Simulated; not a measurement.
Computed results, one entry a study.

Effective band structure of GaNi3. The structure is cubic, space group Pm-3m (No. 221). Conventional cell: a = 3.537 Å, b = 3.537 Å, c = 3.537 Å, α = 90.00°, β = 90.00°, γ = 90.00°. Nearest to Ga lie 12 Ni at 2.50 Å. Ni has 8 Ni at 2.50 Å and 4 Ga at 2.50 Å nearest. Farther neighbours are not listed. The calculation used DFT, r2SCAN, plane-wave PAW, default files, scalar-relativistic, with cutoff 500 eV, 10×10×10 k-mesh, Fermi-Dirac occupations, smearing width 0.05 eV, collinear spin, photon energies (21.2, 100, 1486.7, 5950) eV, gaussian fwhm 0.2 eV, lorentzian fwhm at zero 0.2 eV, lorentzian slope 0.03 eV per eV, sample temperature 300 K, light linear, analyser angle 54.7 deg from the beam (unpolarised) or the polarisation (linear), emission gaussian fwhm 0.8 eV, DOS k mesh 14×14×14, DOS method tetrahedron, spectral half width 0.1 eV, supercell matrix ([-1, 1, 1], [1, -1, 1], [1, 1, -1]), paw, starting moments 0 1 1 1 μB. The least gap of the main run, on its meshes and path is under 0.05 eV or none, the weight of the stored levels near the edges (6 eV each way at most) held by levels of under half a state is 52 %, in 18.9 levels a point and the strongest listed peak within 13 eV of the zero, at 1486.7 eV is 1.2 eV binding, mostly Ni 3d. The strongest listed peak within 13 eV of the zero, at 21.2 eV is 1.2 eV binding, mostly Ni 3d and the Ni 3d centre of the filled part is -2.13 eV (8.9 states an atom). It took 1 run, 20 s in all on 4 threads of Intel Xeon Platinum 8488C (Sapphire Rapids), shared host (the runs of this entry). In GaNi3, 20 % of the unfolded weight of the stored levels near the edges (6 eV each way at most) lies in levels of weight 0.8 or more, which follow one band of the small cell, and 52 % in levels under 0.5 (counting the strongest levels, 40 or so a point); close or degenerate levels can share a band's weight without a visible splitting, and the cell has no clear gap on its mesh. At 21.2 eV the valence spectrum has its highest listed peaks within 10.8 eV at 1.2 eV (Ni 3d), 2.5 eV (Ni 3d) and 3.4 eV (Ni 3d). The run is spin-polarised, with a total moment of 0.97 μB a cell (absolute 1.39). The program's warnings: stability check not made. At 1486.7 eV the valence spectrum has its highest listed peaks within 13 eV at 1.2 eV (Ni 3d), 2.5 eV (Ni 3d) and 3.4 eV (Ni 3d), and the deeper Ga 3d line at 15.0 eV is higher still (without the spin–orbit splitting that a measurement shows). r²SCAN tends to overstate moments in itinerant metals.

```xyz
4
Lattice="3.5365 0.0000 0.0000 0.0000 3.5365 0.0000 0.0000 0.0000 3.5365" Properties=species:S:1:pos:R:3 pbc="T T T"
Ga    0.0000    0.0000    0.0000
Ni    1.7683    1.7683    0.0000
Ni    0.0000    1.7683    1.7683
Ni    1.7683    0.0000    1.7683
```

[Logs are printed without paths, hosts, clocks, repeated set-up lines and the standing remarks that a program may print on its own settings, such as how far it seeks lower states.]

[Hosts, paths, dates, database ids (printed as entryN), source tags and the programs' standing remarks are cut or masked in the printed files.]

[Maps of the electrostatic potential energy from the program leave out the sawtooth potential of an applied field or a dipole correction, so their vacuum need not be flat; work functions include it.]
